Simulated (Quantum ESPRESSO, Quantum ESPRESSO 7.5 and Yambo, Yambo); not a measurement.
# Quasiparticle gap of MoSeS (2H monolayer (Janus)) in Yambo

Aim: the G0W0 gap of MoSeS (2H monolayer (Janus)) on PBE, step by step.

Calculated with Quantum ESPRESSO 7.5 and Yambo 5.3.0; PBE and many-body steps on it, plane waves.

**What was measured.**

- Gap 1.755 eV: optical gap, A-exciton transition energy from PL; photoluminescence; 77 K; monolayer (exfoliated MoSe2 monolayer thermally sulfurized at 800 C) on SiO2/Si (“Lifetime of Excitons in Janus Monolayer MoSSe Prepared from Exfoliated MoSe2”, 2021, arxiv:2112.11211).

**1. The structure**

The cell holds 3 atoms: 1 Mo, 1 S and 1 Se. Its edges and angles: a = 3.572 Å, b = 3.572 Å, c = 16.000 Å, α = 90.0°, β = 90.0°, γ = 120.0°. It derives from  ([{'formula': 'MoS2', 'spacegroup': 194, 'source': 'prototype of the bulk crystal'}, {'formula': 'MoSe2', 'spacegroup': 194, 'source': 'prototype of the bulk crystal'}]). Vacuum lies along c.

Coordinates:

```cif
data_structure
_symmetry_space_group_name_H-M 'P 1'
_symmetry_Int_Tables_number 1
_cell_length_a 3.5719
_cell_length_b 3.5719
_cell_length_c 16.0000
_cell_angle_alpha 90.000
_cell_angle_beta 90.000
_cell_angle_gamma 120.000
_cell_volume 176.79
loop_
_atom_site_label
_atom_site_type_symbol
_atom_site_fract_x
_atom_site_fract_y
_atom_site_fract_z
_atom_site_occupancy
Mo1 Mo 0.33333 0.66667 0.50000 1
S2 S 0.66667 0.33333 0.60899 1
Se3 Se 0.66667 0.33333 0.39101 1
```

The start is a generated structure, not a measured one.

**2. Relaxation**

This step: Quantum ESPRESSO 7.5; DFT, PBE, plane waves, norm-conserving pseudopotentials.

A relaxation at this level of theory: leftover forces would pass straight into the levels.

File pw.in:

```
&control
  calculation = 'vc-relax'
  prefix = 'x'
  outdir = 'o'
  pseudo_dir = 'pseudo'
  forc_conv_thr = 4e-4
  nstep = 60
/
&system
  ibrav = 0
  nat = 3
  ntyp = 3
  ecutwfc = 98.89999999999999
  nbnd = 23
  force_symmorphic = .true.
  occupations = 'smearing'
  smearing = 'fd'
  degauss = 0.002
/
&electrons
  conv_thr = 1e-9
  electron_maxstep = 80
  mixing_beta = 0.5
/
&ions
/
&cell
  press_conv_thr = 0.3
  cell_dofree = '2Dxy'
/
ATOMIC_SPECIES
  Mo 95.95 Mo.upf
  S 32.06 S.upf
  Se 78.971 Se.upf
CELL_PARAMETERS angstrom
  3.5719365950 -0.0000000000 0.0000000000
  -1.7859682975 3.0933878320 0.0000000000
  0.0000000000 0.0000000000 16.0000000000
ATOMIC_POSITIONS crystal
  Mo 0.3333333333 0.6666666667 0.5000000000
  S 0.6666666667 0.3333333333 0.6089862544
  Se 0.6666666667 0.3333333333 0.3910137456
K_POINTS automatic
  9 9 1 0 0 0
```

Run with:

```bash
$ OMP_NUM_THREADS=1 mpirun -n 8 pw.x -nk 8 -in pw.in > pw.out
```

What it wrote:

```text
Program PWSCF v.7.5 starts

     This program is part of the open-source Quantum ESPRESSO suite
     for quantum simulation of materials; please cite
         "P. Giannozzi et al., J. Phys.:Condens. Matter 21 395502 (2009);
         "P. Giannozzi et al., J. Phys.:Condens. Matter 29 465901 (2017);
         "P. Giannozzi et al., J. Chem. Phys. 152 154105 (2020);
     in publications or presentations arising from this work. More details at
     Message from routine setup:
     using ibrav=0 with symmetry is DISCOURAGED, use correct ibrav instead

     G-vector sticks info

     bravais-lattice index     =            0
     lattice parameter (alat)  =       6.7500  a.u.
     unit-cell volume          =    1193.0392 (a.u.)^3
     number of atoms/cell      =            3
     number of atomic types    =            3
     number of electrons       =        36.00
     number of Kohn-Sham states=           23
     kinetic-energy cutoff     =      98.9000  Ry
     charge density cutoff     =     395.6000  Ry
     scf convergence threshold =      1.0E-09
     mixing beta               =       0.5000
     number of iterations used =            8  plain     mixing
     energy convergence thresh.=      1.0E-04
     force convergence thresh. =      4.0E-04
     press convergence thresh. =      3.0E-01
     Exchange-correlation= PBE
                           (   1   4   3   4   0   0   0)
     nstep                     =           60

     celldm(1)=   6.749982  celldm(2)=   0.000000  celldm(3)=   0.000000
     celldm(4)=   0.000000  celldm(5)=   0.000000  celldm(6)=   0.000000

     crystal axes: (cart. coord. in units of alat)
               a(1) = (   1.000000  -0.000000   0.000000 )
               a(2) = (  -0.500000   0.866025   0.000000 )
               a(3) = (   0.000000   0.000000   4.479363 )

     reciprocal axes: (cart. coord. in units 2 pi/alat)
               b(1) = (  1.000000  0.577350 -0.000000 )
               b(2) = (  0.000000  1.154701 -0.000000 )
               b(3) = ( -0.000000 -0.000000  0.223246 )
     Pseudo is Norm-conserving + core correction, Zval = 14.0
     Generated using ONCVPSP code by D. R. Hamann
     Using radial grid of 1640 points,  6 beta functions with:
     Pseudo is Norm-conserving + core correction, Zval =  6.0
     Generated using ONCVPSP code by D. R. Hamann
     Using radial grid of 1146 points,  6 beta functions with:
     Pseudo is Norm-conserving + core correction, Zval = 16.0
     Generated using ONCVPSP code by D. R. Hamann
     Using radial grid of 1214 points,  6 beta functions with:
     Mo               14.00    95.95000     Mo( 1.00)
     S                 6.00    32.06000     S ( 1.00)
     Se               16.00    78.97100     Se( 1.00)

      6 Sym. Ops. (no inversion) found

   Cartesian axes

[...]
Cartesian axes

     site n.     atom                  positions (alat units)
         1        Mo     tau(   1) = (  -0.0000000   0.5256524   2.2562197  )
         2        S      tau(   2) = (   0.4552283   0.2628262   2.6839806  )
         3        Se     tau(   3) = (   0.4552283   0.2628262   1.7788439  )

     number of k points=    12  Fermi-Dirac smearing, width (Ry)=  0.0020
                       cart. coord. in units 2pi/alat
[...]
k(   11) = (   0.2440778   0.5636734   0.0000000), wk =   0.2962963
        k(   12) = (   0.3661166   0.6341326   0.0000000), wk =   0.0493827

     Dense  grid:   131657 G-vectors     FFT dimensions: (  40,  40, 192)

     Initial potential from superposition of free atoms

     starting charge      35.9985, renormalised to      36.0000
     Starting wfcs are   23 randomized atomic wfcs

     per-process dynamical memory:   103.3 Mb

     Self-consistent Calculation

[...]
total energy              =    -405.27339067 Ry
[...]
iteration # 13     ecut=    98.90 Ry     beta= 0.50

     total energy              =    -405.27339067 Ry
     estimated scf accuracy    <          1.1E-11 Ry

     iteration # 14     ecut=    98.90 Ry     beta= 0.50

     End of self-consistent calculation

          k = 0.0000 0.0000 0.0000 ( 16463 PWs)   bands (ev):

[...]
-0.0452   0.9450   3.4916   3.6400   3.8663   4.1458   6.2140

          k =-0.0000 0.2818 0.0000 ( 16439 PWs)   bands (ev):

   -59.8112 -46.4363 -46.4343 -46.3838 -46.3834 -46.3631 -33.9382 -33.9010
   -33.8053 -12.5196 -11.5600  -3.7921  -2.6062  -2.0646  -1.2737  -0.4964
    -0.2619   0.5229   2.9724   3.4467   3.7123   4.6274   6.8783

          k =-0.0000 0.4228 0.0000 ( 16415 PWs)   bands (ev):

     [... further k-points ...]

     the Fermi energy is     1.6127 ev

!    total energy              =    -405.27339067 Ry
     estimated scf accuracy    <          3.6E-12 Ry
     smearing contrib. (-TS)   =      -0.00000000 Ry
     internal energy E=F+TS    =    -405.27339067 Ry

     The total energy is F=E-TS. E is the sum of the following terms:
     one-electron contribution =   -1460.59415562 Ry
     hartree contribution      =     729.53588121 Ry
     xc contribution           =     -75.41868164 Ry
     ewald contribution        =     401.20356538 Ry

     convergence has been achieved in  14 iterations

     Forces acting on atoms (cartesian axes, Ry/au):

[...]
atom    2 type  2   force =    -0.00000000    0.00000000   -0.00006415
     atom    3 type  3   force =     0.00000000   -0.00000000    0.00002878

     Total force =     0.000079     Total SCF correction =     0.000010
     SCF correction compared to forces is large: reduce conv_thr to get better values

     Computing stress (Cartesian axis) and pressure

          total   stress  (Ry/bohr**3)                   (kbar)     P=       -0.03
[...]
-0.00000000  -0.00000002   0.00000000           -0.00       -0.00        0.00
   0.00000000   0.00000000  -0.00000064            0.00        0.00       -0.09

     XML data file, charge density, pseudopotentials, collected wavefunctions

=------------------------------------------------------------------------------=
   JOB DONE.
=------------------------------------------------------------------------------=
```

Run time: 3.2 min. Hardware: 8 MPI ranks of Arm Neoverse V2, shared host; peak memory 1.4 GiB.

Step by step:

| step | energy less that of the first step (eV) | largest force (eV/Å) | volume (Å³) |
| --- | --- | --- | --- |
| 1 | 0.0000 | 3.1555 | 176.79 |
| 2 | -0.4965 | 2.4412 | 172.14 |
| 3 | -0.9426 | 1.3248 | 166.36 |
| 4 | -1.2464 | 0.9713 | 156.46 |
| 5 | -1.2815 | 0.6771 | 154.93 |
| 6 | -1.3083 | 0.5098 | 153.25 |
| 7 | -1.3390 | 0.4607 | 150.76 |
| 8 | -1.3615 | 0.2697 | 147.06 |
| 9 | -1.3633 | 0.1359 | 146.53 |
| 10 | -1.3637 | 0.0212 | 146.49 |
| 11 | -1.3637 | 0.0017 | 146.55 |
| 12 | -1.3632 | 0.0016 | 146.55 |

```
cell as run  before  after  change
      a (Å)   3.572  3.252  -9.0 %
      b (Å)   3.572  3.252  -9.0 %
```

The atoms that moved most (Å, along periodic axes as changes of fractional coordinates times the final cell, across vacuum about the mean position):

| atom | dx | dy | dz | length |
| --- | --- | --- | --- | --- |
| S2 | 0.000 | 0.000 | -0.157 | 0.157 |
| Se3 | 0.000 | 0.000 | 0.098 | 0.098 |
| Mo1 | 0.000 | 0.000 | 0.059 | 0.059 |

Final coordinates:

```
Mo S Se
1.0
     3.25209    0.00000    0.00000
    -1.62605    2.81640    0.00000
     0.00000    0.00000   16.00000
Mo S Se
1 1 1
Direct
  0.33333 0.66667 0.50369
  0.66667 0.33333 0.59919
  0.66667 0.33333 0.39712
```

**3. Ground state**

The ground-state density comes first.

File pw.in:

```
&control
  calculation = 'scf'
  prefix = 'x'
  outdir = 'o'
  pseudo_dir = 'pseudo'
  tprnfor = .true.
  tstress = .true.
/
&system
  ibrav = 0
  nat = 3
  ntyp = 3
  ecutwfc = 104.0
  nbnd = 27
  force_symmorphic = .true.
/
&electrons
  conv_thr = 1e-10
  electron_maxstep = 80
  mixing_beta = 0.5
/
ATOMIC_SPECIES
  Mo 95.95 Mo.upf
  S 32.06 S.upf
  Se 78.971 Se.upf
CELL_PARAMETERS angstrom
  3.2520935078 0.0000000001 0.0000000000
  -1.6260467539 2.8163955932 0.0000000000
  0.0000000000 0.0000000000 16.0000000000
ATOMIC_POSITIONS crystal
  Mo 0.3333333333 0.6666666667 0.5036921170
  S 0.6666666667 0.3333333333 0.5991880264
  Se 0.6666666667 0.3333333333 0.3971198566
K_POINTS automatic
  12 12 1 0 0 0
```

What it wrote:

```text
[banner, memory and clock lines left out]
Program PWSCF v.7.5 starts

     Message from routine setup:
     using ibrav=0 with symmetry is DISCOURAGED, use correct ibrav instead

     G-vector sticks info

     bravais-lattice index     =            0
     lattice parameter (alat)  =       6.1456  a.u.
     unit-cell volume          =     988.9476 (a.u.)^3
     number of atoms/cell      =            3
     number of atomic types    =            3
     number of electrons       =        44.00
     number of Kohn-Sham states=           27
     kinetic-energy cutoff     =     104.0000  Ry
     charge density cutoff     =     416.0000  Ry
     scf convergence threshold =      1.0E-10
     mixing beta               =       0.5000
     number of iterations used =            8  plain     mixing
     Exchange-correlation= PBE
                           (   1   4   3   4   0   0   0)

     celldm(1)=   6.145566  celldm(2)=   0.000000  celldm(3)=   0.000000
     celldm(4)=   0.000000  celldm(5)=   0.000000  celldm(6)=   0.000000

     crystal axes: (cart. coord. in units of alat)
               a(1) = (   1.000000   0.000000   0.000000 )
               a(2) = (  -0.500000   0.866025   0.000000 )
               a(3) = (   0.000000   0.000000   4.919908 )

     reciprocal axes: (cart. coord. in units 2 pi/alat)
               b(1) = (  1.000000  0.577350 -0.000000 )
               b(2) = ( -0.000000  1.154701  0.000000 )
               b(3) = (  0.000000 -0.000000  0.203256 )
     Pseudo is Norm-conserving + core correction, Zval = 14.0
     Generated using ONCVPSP code by D. R. Hamann
     Using radial grid of 1640 points,  6 beta functions with:
     Pseudo is Norm-conserving + core correction, Zval =  6.0
     Generated using ONCVPSP code by D. R. Hamann
     Using radial grid of 1146 points,  6 beta functions with:
     Pseudo is Norm-conserving + core correction, Zval = 24.0
     Generated using ONCVPSP code by D. R. Hamann
     Using radial grid of 1214 points,  6 beta functions with:
     Mo               14.00    95.95000     Mo( 1.00)
     S                 6.00    32.06000     S ( 1.00)
     Se               24.00    78.97100     Se( 1.00)

      6 Sym. Ops. (no inversion) found

   Cartesian axes

     site n.     atom                  positions (alat units)
         1        Mo     tau(   1) = (  -0.0000000   0.5773503   2.4781187  )
         2        S      tau(   2) = (   0.5000000   0.2886751   2.9479498  )
         3        Se     tau(   3) = (   0.5000000   0.2886751   1.9537931  )

     number of k points=    19
                       cart. coord. in units 2pi/alat
        k(    1) = (   0.0000000   0.0000000   0.0000000), wk =   0.0138889
        k(    2) = (  -0.0000000   0.0962250   0.0000000), wk =   0.0833333
        k(    3) = (  -0.0000000   0.1924501   0.0000000), wk =   0.0833333
        k(    4) = (  -0.0000000   0.2886751   0.0000000), wk =   0.0833333
        k(    5) = (  -0.0000000   0.3849002   0.0000000), wk =   0.0833333
        k(    6) = (  -0.0000000   0.4811252   0.0000000), wk =   0.0833333
        k(    7) = (   0.0000000  -0.5773503   0.0000000), wk =   0.0416667
        k(    8) = (   0.0833333   0.1443376   0.0000000), wk =   0.0833333
        k(    9) = (   0.0833333   0.2405626   0.0000000), wk =   0.1666667
        k(   10) = (   0.0833333   0.3367877   0.0000000), wk =   0.1666667
     [... 7 further rows ...]
        k(   18) = (   0.2500000   0.5292377   0.0000000), wk =   0.1666667
        k(   19) = (   0.3333333   0.5773503   0.0000000), wk =   0.0277778

     Dense  grid:   141473 G-vectors     FFT dimensions: (  40,  40, 200)

     Initial potential from superposition of free atoms

     starting charge      43.9985, renormalised to      44.0000
     Starting wfcs are   27 randomized atomic wfcs

     per-process dynamical memory:   106.1 Mb

     Self-consistent Calculation

     iteration #  1     ecut=   104.00 Ry     beta= 0.50

     Threshold (ethr) on eigenvalues was too large:
     Diagonalizing with lowered threshold

     total energy              =    -839.16310609 Ry
     estimated scf accuracy    <       0.39899289 Ry

     iteration #  2     ecut=   104.00 Ry     beta= 0.50

     total energy              =    -839.07982087 Ry
     estimated scf accuracy    <       1.64911114 Ry

     iteration #  3     ecut=   104.00 Ry     beta= 0.50

     total energy              =    -839.32309508 Ry
     estimated scf accuracy    <       0.04635571 Ry

     iteration #  4     ecut=   104.00 Ry     beta= 0.50

     total energy              =    -839.32623986 Ry
     estimated scf accuracy    <       0.00281592 Ry

     iteration #  5     ecut=   104.00 Ry     beta= 0.50

     total energy              =    -839.32665899 Ry
     estimated scf accuracy    <       0.00276105 Ry

     iteration #  6     ecut=   104.00 Ry     beta= 0.50

     total energy              =    -839.32676777 Ry
     estimated scf accuracy    <       0.00053852 Ry

     iteration #  7     ecut=   104.00 Ry     beta= 0.50

     total energy              =    -839.32684094 Ry
     estimated scf accuracy    <       0.00000551 Ry

     iteration #  8     ecut=   104.00 Ry     beta= 0.50

     total energy              =    -839.32684257 Ry
     estimated scf accuracy    <       0.00000045 Ry

     iteration #  9     ecut=   104.00 Ry     beta= 0.50

     total energy              =    -839.32684267 Ry
     estimated scf accuracy    <       0.00000014 Ry

     iteration # 10     ecut=   104.00 Ry     beta= 0.50

     total energy              =    -839.32684270 Ry
     estimated scf accuracy    <       0.00000001 Ry

     iteration # 11     ecut=   104.00 Ry     beta= 0.50

     total energy              =    -839.32684270 Ry
     estimated scf accuracy    <          9.2E-10 Ry

     iteration # 12     ecut=   104.00 Ry     beta= 0.50

     End of self-consistent calculation

          k = 0.0000 0.0000 0.0000 ( 17583 PWs)   bands (ev):

  -206.5833-146.0844-146.0844-146.0279 -59.6954 -46.2792 -46.2792 -46.2296
   -46.2296 -46.2123 -33.8360 -33.6495 -33.6495 -13.0256 -11.7428  -4.2915
    -1.3015  -1.3015  -0.7310  -0.0412  -0.0412   1.1497   3.9510   3.9510
     4.2748   4.2748   5.7383

          k =-0.0000 0.0962 0.0000 ( 17629 PWs)   bands (ev):

  -206.5833-146.0844-146.0844-146.0279 -59.6935 -46.2792 -46.2789 -46.2298
   -46.2297 -46.2121 -33.8319 -33.6698 -33.6541 -12.9289 -11.6953  -4.1768
    -1.5634  -1.2257  -0.9553  -0.1733   0.0547   1.1126   3.7703   3.8995
     4.0382   4.2134   5.9125

          k =-0.0000 0.1925 0.0000 ( 17639 PWs)   bands (ev):

  -206.5833-146.0844-146.0844-146.0279 -59.6884 -46.2792 -46.2780 -46.2300
   -46.2298 -46.2116 -33.8206 -33.7250 -33.6668 -12.6526 -11.5604  -3.8782
    -2.1144  -1.4880  -1.0917  -0.3985   0.0265   0.9085   3.2739   3.7060
     3.7940   4.5061   6.3188

          k =-0.0000 0.2887 0.0000 ( 17659 PWs)   bands (ev):

     [... further k-points ...]

     highest occupied, lowest unoccupied level (ev):     1.1497    2.7094

!    total energy              =    -839.32684270 Ry
     estimated scf accuracy    <          2.8E-11 Ry

     The total energy is the sum of the following terms:
     one-electron contribution =   -2617.50510269 Ry
     hartree contribution      =    1277.50999038 Ry
     xc contribution           =     -84.68181246 Ry
     ewald contribution        =     585.35008207 Ry

     convergence has been achieved in  12 iterations

     Forces acting on atoms (cartesian axes, Ry/au):

     atom    1 type  1   force =     0.00000000    0.00000000   -0.00040223
     atom    2 type  2   force =     0.00000000    0.00000000   -0.00011822
     atom    3 type  3   force =     0.00000000    0.00000000    0.00052045

     Total force =     0.000668     Total SCF correction =     0.000051

     Computing stress (Cartesian axis) and pressure

          total   stress  (Ry/bohr**3)                   (kbar)     P=        0.14
   0.00000187  -0.00000000   0.00000000            0.28       -0.00        0.00
  -0.00000000   0.00000187   0.00000000           -0.00        0.28        0.00
   0.00000000   0.00000000  -0.00000092            0.00        0.00       -0.13

     XML data file, charge density, pseudopotentials, collected wavefunctions
```

Run time: 27 s. Hardware: 8 MPI ranks; peak memory 1.3 GiB.

Numbers from this step:

```
total energy               : -11419.6235 eV
gap                        : 1.560 eV
k of the valence top       : 0, 0, 0
k of the conduction bottom : 0.3333, 0.3333, 0
least direct gap           : 1.566 eV
pressure                   : 0.01400 GPa
```

The gap is indirect, with the least direct gap 0.006 eV higher.

With these pseudopotential files and this cutoff the stress is not reliable, so the pressure is no result.

(Continued in part 2 of 3.)

[Paths, hosts, dates, memory and timing lines, banners, echoed tables and standing remarks are left out of the program output.]

[Logs are printed without paths, hosts, clocks, repeated set-up lines and the standing remarks that a program may print on its own settings, such as how far it seeks lower states.]

[Runs of the session that timed out or met a known fault of the program may be left out.]

[Hosts, paths, dates, database ids (printed as entryN), source tags and the programs' standing remarks are cut or masked in the printed files.]
